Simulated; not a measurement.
## Charge state −1 of H_i (bond centre, by O) in MgO (Fm-3m)

One charge state (−1) of a hydrogen interstitial in MgO (Fm-3m), run in a cell of 54 host atoms with 1 H put in.

Calculated with an electronic-structure code; plane-wave PAW DFT, r2SCAN; relaxation and single points of a defect supercell at fixed charge in a uniform background.

### 1. The structure

The cell holds 55 atoms: 27 Mg, 27 O and 1 H. Its edges and angles: a = 8.925 Å, b = 8.925 Å, c = 8.925 Å, α = 60.0°, β = 60.0°, γ = 60.0°. It derives from MgO (space group Fm-3m). Nearest the centre at fractional (0.417, 0.583, 0.583): H55 at 0.00 Å, O28 at 1.05 Å, Mg35 at 1.05 Å, Mg51 at 2.35 Å, Mg47 at 2.35 Å, Mg29 at 2.35 Å, Mg33 at 2.35 Å, O30 at 2.35 Å. The cell carries charge −1.

Structure file:

```xyz
55
Lattice="0.0000 6.3112 6.3112 6.3112 0.0000 6.3112 6.3112 6.3112 0.0000" Properties=species:S:1:pos:R:3 pbc="T T T"
Mg    0.0000    0.0000    0.0000
O     2.1037    2.1037    2.1037
Mg    2.1037    2.1037    0.0000
O     4.2075    4.2075    2.1037
Mg    4.2075    4.2075    0.0000
O     6.3112    6.3112    2.1037
Mg    2.1037    0.0000    2.1037
O     4.2075    2.1037    4.2075
Mg    4.2075    2.1037    2.1037
O     6.3112    4.2075    4.2075
Mg    6.3112    4.2075    2.1037
O     8.4150    6.3112    4.2075
Mg    4.2075    0.0000    4.2075
O     6.3112    2.1037    6.3112
Mg    6.3112    2.1037    4.2075
O     8.4150    4.2075    6.3112
Mg    8.4150    4.2075    4.2075
O    10.5187    6.3112    6.3112
Mg    0.0000    2.1037    2.1037
O     2.1037    4.2075    4.2075
Mg    2.1037    4.2075    2.1037
O     4.2075    6.3112    4.2075
Mg    4.2075    6.3112    2.1037
O     6.3112    8.4150    4.2075
Mg    2.1037    2.1037    4.2075
O     4.2075    4.2075    6.3112
Mg    4.2075    4.2075    4.2075
O     6.3112    6.3112    6.3112
Mg    6.3112    6.3112    4.2075
O     8.4150    8.4150    6.3112
Mg    4.2075    2.1037    6.3112
O     6.3112    4.2075    8.4150
Mg    6.3112    4.2075    6.3112
O     8.4150    6.3112    8.4150
Mg    8.4150    6.3112    6.3112
O    10.5187    8.4150    8.4150
Mg    0.0000    4.2075    4.2075
O     2.1037    6.3112    6.3112
Mg    2.1037    6.3112    4.2075
O     4.2075    8.4150    6.3112
Mg    4.2075    8.4150    4.2075
O     6.3112   10.5187    6.3112
Mg    2.1037    4.2075    6.3112
O     4.2075    6.3112    8.4150
Mg    4.2075    6.3112    6.3112
O     6.3112    8.4150    8.4150
Mg    6.3112    8.4150    6.3112
O     8.4150   10.5187    8.4150
Mg    4.2075    4.2075    8.4150
O     6.3112    6.3112   10.5187
Mg    6.3112    6.3112    8.4150
O     8.4150    8.4150   10.5187
Mg    8.4150    8.4150    8.4150
O    10.5187   10.5187   10.5187
H     7.3631    6.3112    6.3112
```

The host's dielectric constants go in as inputs: 3.24 for the electrons alone, 10.37 with the ions, from a response run on this crystal (DFPT, PBEsol) at that run's own cell.

The cell's shortest repeat is 8.9 Å.

### 2. Relaxation, r2SCAN

Each atom starts 0.05 Å or so off its site in a random direction: a symmetric start keeps its symmetry, and would miss off-centre moves and Jahn–Teller distortions. Forces are taken at one point at (¼, ¼, ¼). The cell holds 1 electron more than the neutral one, with a uniform background that keeps it neutral on the whole.

Input file qm1.relax/input.yaml:

```yaml
crystal:
  lattice:
    - [0.0, 2.10374764, 2.10374764]
    - [2.10374764, 0.0, 2.10374764]
    - [2.10374764, 2.10374764, 0.0]
  atoms:
    - { symbol: Mg, position: [0.0, 0.0, 0.0] }
    - { symbol: O, position: [0.5, 0.5, 0.5] }
  supercell: [3, 3, 3]
  defects:
    - { interstitial: { symbol: H, position: [0.416667, 0.583333, 0.583333] } }
total_charge: -1
basis:
  ecutwfc: 500
  xc_grid: 2
hamiltonian:
  xc: r2scan
  pseudopotentials: { kind: paw, paw: { folder: soft_1 } }
kpoints:
  mp_grid: { grid: [1, 1, 1], shift: [0.25, 0.25, 0.25] }
scf:
  occupations: { method: fixed }
  max_iter: 80
output:
  forces: true
  charged_corrections: { epsilon: 3.24, static_epsilon: 10.37 }
relax:
  f_tol: 0.02
  max_steps: 80
  random_displacement: { amplitude: 0.05, seed: 1611 }
checkpoint:
  write: "../qm1.relax.run"
  compress: false
  write_wavefunctions: true
  write_every: 100000
```

On the command line:

```
dft run input.yaml --threads 4 --pin off --max-ram 7536MiB --backend cpu --events-out ev --progress --plain --runs-dir out
```

Numbers of over 12 decimals in the logs are rounded to 6 here.

The log of the run:

```text
[... repeated set-up lines and file paths are left out, and long positions are rounded to six places ...]
Engine: dft, aarch64-unknown-linux-gnu
Pseudopotentials: kind: paw
Pseudopotential: Mg, paw, valence charge 10, recommended cutoff 500 eV (meta_gga), soft_1/Mg.paw
Pseudopotential: O, paw, valence charge 6, recommended cutoff 500 eV (meta_gga), soft_1/O.paw
Pseudopotential: H, paw, valence charge 1, recommended cutoff 500 eV (meta_gga), soft_1/H.paw
Functional definition: r2SCAN
  parameter k0 = 0.174
  parameter k1 = 0.065
  parameter a1 = 4.9479
  exchange = r2scan_x(k0 = k0, k1 = k1, a1 = a1)
  correlation = r2scan_c
Crystal: 55 atoms, lattice volume = 502.776 Å³
Basis set: ecut = 500 eV, 12675 PW (Γ), exchange–correlation on 144×144×144 points (8 copies of the dense FFT grid, shifted against one another)
Bands: 272, of which v1, the nominal top of the filled ones, is band 217 counted from 1 (216 counted from 0)
Symmetry: 1 space group operations
k-points: 1
Non-local potential: Mg, projectors of the file, l = 0: 3, l = 1: 2, l = 2: 1
Non-local potential: O, projectors of the file, l = 0: 2, l = 1: 2, l = 2: 1
Non-local potential: H, projectors of the file, l = 0: 2, l = 1: 1
PAW form: soft (Blöchl's): semilocal exchange-correlation on the pseudo side does not see the compensation charge
PAW frozen core: Mg, regenerated for the run's functional (the file was generated under x = pbe(κ = 0.804, μ = 0.219515), c = pbe(β = 0.066725))
PAW frozen core: O, regenerated for the run's functional (the file was generated under x = pbe(κ = 0.804, μ = 0.219515), c = pbe(β = 0.066725))
PAW one-centre angular grid: Mg, 302 points (default); XC on 224 Gauss nodes
PAW one-centre angular grid: O, 302 points (default); XC on 160 Gauss nodes
PAW one-centre angular grid: H, 302 points (default); XC on 160 Gauss nodes
Initial density: superposition of atomic densities (chi_scale 0.1, normalization cell, long waves kept (reshape's long-wave potential 0.06 eV rms))
Initial wavefunctions: pseudopotential atomic-orbital guess
Functional: x = r2scan, c = r2scan; τ floored in thin density (d = 2e-4 eV/Å³)
SCF iter   1: F=—  HF=-67433.140654 eV  |F-HF|=—  |Δ(HF+E_count)|=         —  Δρ=7.47e-2  dr2=1.52e1  dr2_τ=1.96e0  ethr=3.10e-3  ⟨swp⟩=5.0  Hψ=809  notcnv=0  defer=53
preconditioner: auto → Resta (q_TF=auto, 2.662 Å⁻¹)  ε∞=3.0  [insulator: Δε(μ)=1.623 eV  Ē_g=17.078 eV  n_scr=168 (ndim 8)  ℏωp=24.3 eV  f_vac=0.000  ε∞_Penn≈3.0]
SCF iter   2: F=—  HF=-67440.278912 eV  |F-HF|=—  |Δ(HF+E_count)|=    7.14e0  Δρ=3.87e-2  dr2=4.59e0  dr2_τ=2.69e-1  ethr=3.10e-3  ⟨swp⟩=2.0  Hψ=488  notcnv=0  defer=52
SCF iter   3: F=—  HF=-67443.655674 eV  |F-HF|=—  |Δ(HF+E_count)|=    3.38e0  Δρ=1.48e-2  dr2=9.71e-1  dr2_τ=1.15e-1  ethr=1.06e-3  ⟨swp⟩=3.0  Hψ=427  notcnv=0  defer=51
SCF iter   4: F=—  HF=-67443.734630 eV  |F-HF|=—  |Δ(HF+E_count)|=   7.90e-2  Δρ=5.06e-3  dr2=1.04e-1  dr2_τ=1.21e-2  ethr=2.24e-4  ⟨swp⟩=3.0  Hψ=403  notcnv=0  defer=53
SCF iter   5: F=—  HF=-67443.759767 eV  |F-HF|=—  |Δ(HF+E_count)|=   2.51e-2  Δρ=1.22e-3  dr2=6.42e-3  dr2_τ=5.63e-4  ethr=2.39e-5  ⟨swp⟩=3.0  Hψ=339  notcnv=0  defer=53
SCF iter   6: F=—  HF=-67443.762884 eV  |F-HF|=—  |Δ(HF+E_count)|=   3.12e-3  Δρ=4.31e-4  dr2=5.31e-4  dr2_τ=5.56e-5  ethr=1.48e-6  ⟨swp⟩=2.0  Hψ=383  notcnv=0  defer=53
SCF iter   7: F=—  HF=-67443.763687 eV  |F-HF|=—  |Δ(HF+E_count)|=   8.03e-4  Δρ=6.69e-5  dr2=1.38e-5  dr2_τ=1.62e-6  ethr=1.22e-7  ⟨swp⟩=2.0  Hψ=337  notcnv=0  defer=53
SCF iter   8: F=-67443.763703 eV  HF=-67443.763703 eV  |F-HF|=7.93e-8  |Δ(HF+E_count)|=   1.54e-5  Δρ=2.51e-5  dr2=1.82e-6  dr2_τ=2.73e-7  ethr=2.30e-9  ⟨swp⟩=5.0  Hψ=820  notcnv=0
SCF 1 converged in 8 iterations: F = -67443.763703 eV  dr2 = 1.82e-6
  greatest PAW one-centre occupation: 1.001 electrons in one spin orbital (limit 2), on the Mg atom at site 34 (counted from 0), in its partial waves of l = 1
relax step   1: F+E_penalty+E_count = -67443.76370293 eV  Δ(F+E_penalty+E_count) = +0.000e0 eV  max|allowed force component| = 2.468e1 eV/Å  Δτ_max = 0.0000 Å  (8 SCF iters, dr2 threshold 1.00e-5 eV, accepted)
[... the SCF cycles and remarks between the steps are left out from here to the last step ...]
relax step   2: F+E_penalty+E_count = -67447.44388007 eV  Δ(F+E_penalty+E_count) = -3.680e0 eV  max|allowed force component| = 1.469e1 eV/Å  Δτ_max = 0.1019 Å  (6 SCF iters, dr2 threshold 1.00e-4 eV, accepted)
relax step   3: F+E_penalty+E_count = -67450.46352246 eV  Δ(F+E_penalty+E_count) = -3.020e0 eV  max|allowed force component| = 3.457e0 eV/Å  Δτ_max = 0.1678 Å  (7 SCF iters, dr2 threshold 1.00e-4 eV, accepted)
relax step   4: F+E_penalty+E_count = -67451.30707741 eV  Δ(F+E_penalty+E_count) = -8.436e-1 eV  max|allowed force component| = 1.900e0 eV/Å  Δτ_max = 0.2000 Å  (7 SCF iters, dr2 threshold 1.00e-4 eV, accepted)
relax step   5: F+E_penalty+E_count = -67451.89352161 eV  Δ(F+E_penalty+E_count) = -5.864e-1 eV  max|allowed force component| = 2.607e0 eV/Å  Δτ_max = 0.2000 Å  (7 SCF iters, dr2 threshold 1.00e-4 eV, accepted)
relax step   6: F+E_penalty+E_count = -67452.44866431 eV  Δ(F+E_penalty+E_count) = -5.551e-1 eV  max|allowed force component| = 3.257e0 eV/Å  Δτ_max = 0.1949 Å  (6 SCF iters, dr2 threshold 1.00e-4 eV, accepted)
relax step   7: F+E_penalty+E_count = -67453.10724198 eV  Δ(F+E_penalty+E_count) = -6.586e-1 eV  max|allowed force component| = 2.739e0 eV/Å  Δτ_max = 0.1948 Å  (5 SCF iters, dr2 threshold 1.00e-4 eV, accepted)
relax step   8: F+E_penalty+E_count = -67453.57192814 eV  Δ(F+E_penalty+E_count) = -4.647e-1 eV  max|allowed force component| = 9.081e-1 eV/Å  Δτ_max = 0.1969 Å  (5 SCF iters, dr2 threshold 1.00e-4 eV, accepted)
relax step   9: F+E_penalty+E_count = -67453.91367184 eV  Δ(F+E_penalty+E_count) = -3.417e-1 eV  max|allowed force component| = 7.851e-1 eV/Å  Δτ_max = 0.2000 Å  (6 SCF iters, dr2 threshold 9.07e-5 eV, accepted)
relax step  10: F+E_penalty+E_count = -67454.24401373 eV  Δ(F+E_penalty+E_count) = -3.303e-1 eV  max|allowed force component| = 5.174e-1 eV/Å  Δτ_max = 0.1950 Å  (6 SCF iters, dr2 threshold 6.78e-5 eV, accepted)
relax step  11: F+E_penalty+E_count = -67454.46749978 eV  Δ(F+E_penalty+E_count) = -2.235e-1 eV  max|allowed force component| = 1.907e-1 eV/Å  Δτ_max = 0.2000 Å  (6 SCF iters, dr2 threshold 1.00e-4 eV, accepted)
relax step  12: F+E_penalty+E_count = -67454.49580054 eV  Δ(F+E_penalty+E_count) = -2.830e-2 eV  max|allowed force component| = 3.492e-2 eV/Å  Δτ_max = 0.0891 Å  (6 SCF iters, dr2 threshold 4.94e-6 eV, accepted)
relax step  13: F+E_penalty+E_count = -67454.49588390 eV  Δ(F+E_penalty+E_count) = -8.336e-5 eV  max|allowed force component| = 3.620e-2 eV/Å  Δτ_max = 0.0101 Å  (6 SCF iters, accepted)
SCF iter   1: F=—  HF=-67454.495546 eV  |F-HF|=—  |Δ(HF+E_count)|=         —  Δρ=1.81e-4  dr2=9.31e-5  dr2_τ=1.32e-3  ethr=3.28e-7  ⟨swp⟩=4.0  Hψ=518  notcnv=0  defer=53
SCF iter   2: F=—  HF=-67454.496160 eV  |F-HF|=—  |Δ(HF+E_count)|=   6.14e-4  Δρ=1.03e-4  dr2=3.05e-5  dr2_τ=2.48e-6  ethr=2.14e-8  ⟨swp⟩=2.0  Hψ=448  notcnv=0  defer=53
SCF iter   3: F=—  HF=-67454.496166 eV  |F-HF|=—  |Δ(HF+E_count)|=   6.39e-6  Δρ=4.28e-5  dr2=6.20e-6  dr2_τ=1.09e-6  ethr=7.02e-9  ⟨swp⟩=2.0  Hψ=431  notcnv=0  defer=53
SCF iter   4: F=—  HF=-67454.496166 eV  |F-HF|=—  |Δ(HF+E_count)|=   7.61e-7  Δρ=1.03e-5  dr2=2.58e-7  dr2_τ=3.71e-8  ethr=1.43e-9  ⟨swp⟩=2.0  Hψ=311  notcnv=0  defer=53
SCF iter   5: F=-67454.496166 eV  HF=-67454.496166 eV  |F-HF|=1.68e-8  |Δ(HF+E_count)|=   1.40e-7  Δρ=3.86e-6  dr2=3.94e-8  dr2_τ=3.39e-9  ethr=2.30e-11  ⟨swp⟩=4.0  Hψ=808  notcnv=0
SCF 14 converged in 5 iterations: F = -67454.496166 eV  dr2 = 3.94e-8
relax step  14: F+E_penalty+E_count = -67454.49616577 eV  Δ(F+E_penalty+E_count) = -2.819e-4 eV  max|allowed force component| = 1.155e-2 eV/Å  Δτ_max = 0.0033 Å  (5 SCF iters, accepted)
NSCF: frozen V_eff on 1 k-points
the band table was solved once a step of the walk had ended and its energy, with any forces and stress, was formed, with the checks that follow a solve (1139 applications of the Hamiltonian). They found nothing against the state; [...]
iter 1 solved again at ethr=9.08e-12 eV; its pass at ethr=3.10e-3 eV (dr2=3.94e-8 eV) is discarded
SCF iter   1: F=—  HF=-67454.496166 eV  |F-HF|=—  |Δ(HF+E_count)|=         —  Δρ=3.86e-6  dr2=3.94e-8  dr2_τ=3.39e-9  ethr=9.08e-12  ⟨swp⟩=1.0  Hψ=755  notcnv=0
SCF iter   2: F=-67454.496166 eV  HF=-67454.496166 eV  |F-HF|=7.89e-9  |Δ(HF+E_count)|=   1.53e-8  Δρ=2.17e-6  dr2=1.32e-8  dr2_τ=1.12e-9  ethr=9.08e-12  ⟨swp⟩=3.0  Hψ=595  notcnv=0
SCF 15 converged in 2 iterations: F = -67454.496166 eV  dr2 = 1.32e-8
NSCF: frozen V_eff on 1 k-points
the band table was solved once a step of the walk had ended and its energy, with any forces and stress, was formed, with the checks that follow a solve (791 applications of the Hamiltonian). They found nothing against the state; [...]
SCF converged after 2 iterations
Free energy (F): -67454.496166 eV
Harris-Foulkes:  -67454.496166 eV  (|F-HF|=7.89e-9)
Internal energy: -67454.496166 eV  (E = F + TS)
E sigma→0 (E₀):  -67454.496166 eV
Fermi energy:    10.502823 eV
--- Per-component energies (eV) ---
  E_band       = -8414.316590
  E_kinetic    = 6645.832238
  E_local      = -45752.728867  (includes V_loc(G=0)·N_el)
  E_nonlocal   = 6664.251302
  E_hartree    = 15217.774060
  E_xc         = -2687.569400
  E_vxc        = -3870.506883  (∫ρ·V_xc dr)
  E_paw        = -12669.642179  (= ΣΔE_a)
  E_vpaw       = -2783.091970  (= ΣTr[D̂ρ^β])
  E_aug_tail   = 0.007753  (compensation charges beyond the density's cutoff)
  E_vtau       = 246.371679  (kinetic-family band-sum trace: ∫τ·v_τ [+ j·A + Jᵃ·Aᵃ] dr)
  E_ewald      = -34870.851044
  E_core_change = -1.570028  (= ΣΔE_core)
  E_smearing   = -0.000000  (= −TS)
  E_closure    = 0.000000  (closes the sum)
  E_deformation_potential = -18.399680  (in the stress; not in F)
  Σ components = -67454.496166   (vs F -67454.496166, Δ=0.00e0)
--- Forces (eV/Å), atoms counted from 1 ---
  atom   1  Mg    -0.00363679    -0.00272008    -0.00199304
  atom   2  O     -0.00313819     0.00156316    -0.00108027
  [... 9 atoms left out ...]
  atom  12  O     -0.00357993     0.00015970     0.00345300
  [... 15 atoms left out ...]
  atom  28  O      0.00632679    -0.00281420    -0.00165678
  atom  29  Mg     0.00083743     0.01185857     0.00166724
  atom  30  O      0.00235398     0.00502878     0.00010422
  [... 2 atoms left out ...]
  atom  33  Mg    -0.00050941     0.00119722     0.01195396
  atom  34  O      0.00202066    -0.00125484     0.00444439
  atom  35  Mg     0.00385190     0.00659361     0.00557461
  [... 11 atoms left out ...]
  atom  47  Mg     0.00311455    -0.00278806    -0.00373811
  [... 3 atoms left out ...]
  atom  51  Mg     0.00257909    -0.00310485    -0.00288374
  [... 3 atoms left out ...]
  atom  55  H     -0.00088010     0.00096705    -0.00012178
  max |Σ_I F_I| component: 2.78e-2 eV/Å
--- Charged-cell corrections in eV (Makov–Payne, q = -1.000 e, ε = 10.370) ---
  F (periodic)     = -67454.496166  (uncorrected; the corrections below are reported, never added to it)
  E_corr1          = +0.252188  (monopole, q²α_M/2εL)
  F Makov-Payne    = -67454.243978  (F + E_corr1; no measured alignment; for a localised charge, not one spread in a band: unchecked)
  no potential alignment in this run, which stands beside a crystal: run the host's input off dft write-host-input, and read the two finished runs by dft place-levels (neither reads a slab, a wire or a sheet, whose cell leaves a vacuum)
--- Band table (eV) ---
  k-point 0: bands = ["-67.4269", "-67.4241", "-67.4228", "-67.4226", [... 264 left out ...] "21.4488", "21.4944", "21.4950", "21.6374"]
--- Relaxed structure (14 steps of the walk, 14 accepted, 0 SCFs on fresh bases) ---
  F+E_penalty+E_count = -67454.49616577 eV   max|allowed force component| = 1.155e-2 eV/Å
  atoms:
    - { symbol: Mg, position: [0.003829, -0.000688, -0.000323] }
    - { symbol: O, position: [0.169867, 0.166038, 0.166396] }
    [... 9 atoms left out ...]
    - { symbol: O, position: [0.158081, 0.488352, 0.866490] }
    [... 15 atoms left out ...]
    - { symbol: O, position: [0.535920, 0.488297, 0.488671] }
    - { symbol: Mg, position: [0.333446, 0.341356, 0.664067] }
    - { symbol: O, position: [0.502928, 0.499503, 0.833393] }
    [... 2 atoms left out ...]
    - { symbol: Mg, position: [0.333441, 0.663695, 0.341734] }
    - { symbol: O, position: [0.502936, 0.833024, 0.499870] }
    - { symbol: Mg, position: [0.333771, 0.663961, 0.664334] }
    [... 11 atoms left out ...]
    - { symbol: Mg, position: [0.672222, 0.332618, 0.664705] }
    [... 3 atoms left out ...]
    - { symbol: Mg, position: [0.672217, 0.664343, 0.332979] }
    [... 3 atoms left out ...]
    - { symbol: H, position: [0.253411, 0.583663, 0.584029] }
```

Elapsed: 2.5 min, on 4 threads of Arm Neoverse V1, shared host; peak memory 1.5 GiB; 9.7 min of CPU time.

The steps of the relaxation:

| step | energy less that of the first step (eV) | largest force component (eV/Å) |
| --- | --- | --- |
| 1 | 0.0000 | 24.6792 |
| 2 | -3.6802 | 14.6894 |
| 3 | -6.6998 | 3.4571 |
| 4 | -7.5434 | 1.8999 |
| 5 | -8.1298 | 2.6073 |
| 6 | -8.6850 | 3.2568 |
| 7 | -9.3435 | 2.7389 |
| 8 | -9.8082 | 0.9081 |
| 9 | -10.1500 | 0.7851 |
| 10 | -10.4803 | 0.5174 |
| 11 | -10.7038 | 0.1907 |
| 12 | -10.7321 | 0.0349 |
| 13 | -10.7322 | 0.0362 |
| 14 | -10.7325 | 0.0115 |

The atoms that moved most (Å, from the sites as typed, ahead of the random displacement, the mean shift of all atoms taken out):

| atom | dx | dy | dz | length |
| --- | --- | --- | --- | --- |
| H55 | 0.008 | -1.025 | -1.025 | 1.450 |
| O28 | -0.144 | 0.156 | 0.156 | 0.263 |
| O12 | 0.137 | 0.156 | -0.125 | 0.242 |
| O16 | 0.137 | -0.125 | 0.156 | 0.242 |
| O10 | -0.137 | -0.118 | -0.119 | 0.217 |
| Mg17 | -0.034 | 0.054 | 0.054 | 0.084 |
| Mg33 | 0.036 | 0.054 | -0.015 | 0.067 |
| Mg29 | 0.036 | -0.015 | 0.054 | 0.067 |

The largest force component ends at 0.0115 eV/Å, within the tolerance of 0.02 eV/Å. The energy fell by 10.73 eV, counted from the randomly displaced start.

Neighbours of H55 at the end:

```
atom  distance (Å)
Mg35         1.756
Mg33         1.766
Mg29         1.766
Mg17         1.766
 O16         2.058
 O12         2.059
 O28         2.059
 O10         2.073
```

[end of part 1 of 2]

[Logs are printed without paths, hosts, clocks, repeated set-up lines and the standing remarks that a program may print on its own settings, such as how far it seeks lower states.]

[Hosts, paths, dates, database ids (printed as entryN), source tags and the programs' standing remarks are cut or masked in the printed files.]

[A defect's name tells the site on which it was built; relaxed atoms can leave that site.]

[For some hosts the program warned that the k-mesh of the response run may be too coarse for force constants and the static dielectric constant; such warnings are not shown here.]
